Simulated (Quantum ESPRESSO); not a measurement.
# Bands by layer and vacuum level of monolayer GeS, strain -3 %, part 6 of 6

How far below the vacuum do the levels of monolayer GeS, strain -3 % lie, and where along the normal do they sit?

Quantum ESPRESSO 7.5; DFT, PBEsol, plane waves, ultrasoft GBRV pseudopotentials, scalar-relativistic.

So far, gap on the k-mesh (eV): step 3 (relaxing the atoms) 1.24; step 4 (self-consistent run) 1.16.

## 7. Bands by layer (continued)

A(k,E), top over k along the path and E. Zero: valence-band maximum.

Ten even steps from '_' (0.00 eV⁻¹) to '@' (1.21 eV⁻¹), each cell a mean:
```
++..::--::::::__..::..==++==@@@@++==..++####****==::++@@####
..==--::__....::::::==....--------++**--........--==__..==..
--==**....____________::::==++**++::______________..--__::==
====::==::__________..====--::..____________________::::__::
++....::------::--==--________________________________--++**
__::..______......__________________________________________
____________________________________________________________
____________......______::::::::::__________________________
______::====------==::::____----==--________________________
++++##++..__________====----______::--________________::++++
::::....--::..__..::::....__________==++::::------++##++::::
__________..::--==--::::::::::..______--********++--..______
==--::::::::::::..______--==::--::..__________________..::==
..::::____________..::--::::++**####**==____________==**--..
++--..::::::::......::__..----..--..__--==______..++--__--++
__::==--::::......::..----..______::____::==..--++..__==::__
______::==--==++====--..__________..::____::++::__..--______
__________..----..__________________..--....::--==--________
__________--::..::..__________________..====--::____________
________::________::..______________________________________
______....__________::______________________________________
____....______________::____________________________________
```
Columns: k along the path (Å⁻¹) from 0 to 3.28 (not evenly spaced); rows upwards: E (eV) from -7.08 to 3.62.

A(k,E), middle over k along the path and E. Zero: valence-band maximum.

Ten even steps from '_' (0.00 eV⁻¹) to '@' (0.91 eV⁻¹), each cell a mean:
```
--__..::::==--__..--::++++--####----..==********==::--++++++
..--..--..::--======++....::::::::==++::........--++____::__
----++..::____..______--::::::==++::______________::==__..--
----..==::____________::==--..______________________--==__::
--..::::::::::..::::::________________________________==++==
__::..________..____________________________________________
____________________________________________________________
____________....________..::----::__________________________
______..----::::----::..____======--________________________
++==++--____________--------______::::________________..==++
::::____....______........__________::--::::::::::====--..::
____________....::::..::::--==::______::==++++====::________
##==::::::......______..**##--++--....________________..==##
::====..______....::==%%==--##@@@@@@%%++____________++%%++::
@@##::========------++....====::++--..--==______..**--..##@@
..--%%**==--::..--==..--==..______==..__::==..--++....%%==..
______==++==++++======..__________..++____::==::..--##..____
__________::--==..__________________::++....--==##**..______
__________::::::--..__________________--****++--..__________
________..________::..______________________________________
______..____________..______________________________________
______..______________..____________________________________
```
Columns: k along the path (Å⁻¹) from 0 to 3.28 (not evenly spaced); rows upwards: E (eV) from -7.08 to 3.62.

Peaks of A(k,E) at the labelled points: for each region the eleven nearest the zero at most, each over 6 % of that point's highest, and the highest may be left out; weight and spread sum the levels within three half widths or 0.3 eV, so near peaks share levels. Peaks of the spectral function, the first 40 of 70 rows:

```tsv
point	weight on	E (eV)	A (1/eV)	weight near the peak	rms spread of levels (eV)
X	total	-3.48	6.467	2	0
X	total	-2.62	6.436	2	0
X	total	-1.18	6.372	2	0
X	total	1.5	6.495	2	0
X	total	2.22	6.518	2	0
X	total	3.46	6.397	2	0
X	top	-3.48	1.27	0.392	0
X	top	-2.62	1.297	0.403	0
X	top	-1.18	1.642	0.516	0
X	top	1.5	1.603	0.494	0
X	top	2.22	1.441	0.44	0
X	top	3.46	1.828	0.573	0
X	middle	-3.48	1.862	0.578	0
X	middle	-2.62	1.488	0.462	0
X	middle	-1.18	1.188	0.372	0
X	middle	1.5	0.742	0.227	0
X	middle	2.22	0.923	0.284	0
X	middle	3.46	0.927	0.29	0
Γ	total	-4.58	3.591	1	0
Γ	total	-4.26	3.537	1	0
Γ	total	-3.28	3.296	1	0
Γ	total	-2.3	3.372	1	0
Γ	total	-1.82	3.345	1	0
Γ	total	-0.3	3.212	1	0
Γ	total	1.24	3.237	1	0
Γ	total	2.78	3.251	1	0
Γ	top	-4.58	1.022	0.298	0
Γ	top	-4.28	0.616	0.162	0
Γ	top	-3.28	0.49	0.146	0
Γ	top	-2.3	0.804	0.241	0
Γ	top	-1.82	0.654	0.193	0
Γ	top	-0.3	1.041	0.326	0
Γ	top	1.24	1.048	0.325	0
Γ	top	2.78	0.536	0.162	0
Γ	middle	-5.14	0.917	0.281	0
Γ	middle	-4.58	0.431	0.103	0
Γ	middle	-4.26	0.832	0.247	0
Γ	middle	-3.28	0.711	0.218	0
Γ	middle	-2.3	0.288	0.082	0
Γ	middle	-1.82	0.325	0.096	0
```

States with weight above 0.08 nearest the zero at X of the zone, within the window kept, -7.1 to 3.6 eV (levels that the program groups as degenerate share a row):

```tsv
E (eV)	weight, total	weight, top	weight, middle
-3.48	2.00	0.39	0.58
-2.61	2.00	0.40	0.46
-1.17	2.00	0.52	0.37
1.51	2.00	0.49	0.23
2.22	2.00	0.44	0.28
3.47	2.00	0.57	0.29
```

States with weight above 0.08 nearest the zero at Γ of the zone, within the window kept, -7.1 to 3.6 eV (levels that the program groups as degenerate share a row):

```tsv
E (eV)	weight, total	weight, top	weight, middle
-5.13	1.00	0.26	0.28
-4.58	1.00	0.30	0.10
-4.26	1.00	0.16	0.25
-3.28	1.00	0.15	0.22
-2.30	1.00	0.24	0.08
-1.81	1.00	0.19	0.10
-0.29	1.00	0.33	0.20
1.24	1.00	0.33	0.15
2.79	1.00	0.16	0.26
```

States with weight above 0.08 nearest the zero at Y of the zone, within the window kept, -7.1 to 3.6 eV (levels that the program groups as degenerate share a row):

```tsv
E (eV)	weight, total	weight, top	weight, middle
-3.09	2.00	0.59	0.57
-2.17	2.00	0.31	0.35
-0.31	2.00	0.40	0.44
2.33	2.00	0.51	0.21
3.35	2.00	0.56	0.28
3.39	2.00	0.44	0.28
```

States with weight above 0.08 nearest the zero at S of the zone, within the window kept, -7.1 to 3.6 eV (levels that the program groups as degenerate share a row):

```tsv
E (eV)	weight, total	weight, top	weight, middle
-5.20	2.00	0.39	0.42
-4.31	2.00	0.44	0.30
-1.77	2.00	0.65	0.39
3.33	2.00	0.58	0.43
```

## 8. Outcome

| Property | Result |
| --- | --- |
| ionisation potential | 4.51 eV |
| electron affinity (Kohn–Sham) | 3.50 eV |

In words: The valence top of monolayer GeS, strain -3 % lies 4.51 eV below the vacuum and the lowest empty level 3.50 eV. The gap on the path is indirect, from a point between Γ and Y to a point between X and Γ. The scalar-relativistic gap is 0.11 eV wider than in the crystal as given, the usual direction, since the bands that disperse along the stacking narrow in few sheets; relaxation of the sheet may add to it. At 21.2 eV the valence spectrum has its highest listed peaks within 10.8 eV at 0.7 eV (S 3p), 1.7 eV (S 3p), 2.5 eV (S 3p), 2.9 eV (S 3p) and 3.9 eV (S 3p). At 1486.7 eV the valence spectrum has its highest listed peaks within 13 eV at 0.7 eV (mixed, Ge 4s leading), 1.2 eV (mixed, Ge 4s leading), 7.4 eV (Ge 4s), 8.3 eV (Ge 4s) and 12.8 eV (S 3s). The shell named is the one with most of the intensity, cross sections included, not always the one with most states there. In the main run, from 1486.7 eV towards hard X-rays the Ge 4s share grows by 38 points, as its cross section falls more slowly with photon energy than those of the shells it gains on. The strain counts from the parent's lattice, not from this functional's own. Where the k-mesh misses a band edge that the path finds, ionisation potential and affinity are moved to the path's edges (step: bands potential). Semilocal functionals put filled localised shells such as Ge 3d too near the top of the filled states. The affinity uses the Kohn–Sham gap, which is too small, so the true affinity is lower and the true ionisation potential usually higher.

Measured cost of this study's runs, whether or not they are used above (GeS, cutoff 544.2 eV), on shared hosts:

| program | run | level | atoms | k-mesh | hardware | wall time |
| --- | --- | --- | --- | --- | --- | --- |
| Quantum ESPRESSO's pw.x | SCF | PBEsol | 8 | 4×8×6 | 4 MPI ranks of AMD EPYC 9R14 (Zen 4) | 39 s |
| Quantum ESPRESSO's projwfc.x | projections | PBEsol | 8 | 4×8×6 | 4 MPI ranks of AMD EPYC 9R14 (Zen 4) | 3 s |
| Quantum ESPRESSO's pw.x | relaxation of atoms | PBEsol+D3(BJ) | 4 | 6×6×1 | 4 MPI ranks of AMD EPYC 9R14 (Zen 4) | 2.7 min |
| Quantum ESPRESSO's pw.x | SCF | PBEsol | 4 | 8×6×1 | 4 MPI ranks of AMD EPYC 9R14 (Zen 4) | 22 s |
| Quantum ESPRESSO's pp.x and average.x | post-processing | PBEsol | 4 | 8×6×1 | 1 thread of AMD EPYC 9R14 (Zen 4) | 3.5 s |
| Quantum ESPRESSO's projwfc.x | projections | PBEsol | 4 | 8×6×1 | 4 MPI ranks of AMD EPYC 9R14 (Zen 4) | 1.7 s |
| Quantum ESPRESSO's pw.x | bands at fixed density | PBEsol | 4 | – | 4 MPI ranks of AMD EPYC 9R14 (Zen 4) | 21 s |

Each time is that of one step. Some steps read the files of earlier runs, which need not all be listed here.

[Logs are printed without paths, hosts, clocks, repeated set-up lines and the standing remarks that a program may print on its own settings, such as how far it seeks lower states.]

[Hosts, paths, dates, database ids (printed as entryN), source tags and the programs' standing remarks are cut or masked in the printed files.]

[Maps of the electrostatic potential energy from the unnamed code leave out the sawtooth potential of an applied field or a dipole correction, so their vacuum need not be flat; work functions include it.]
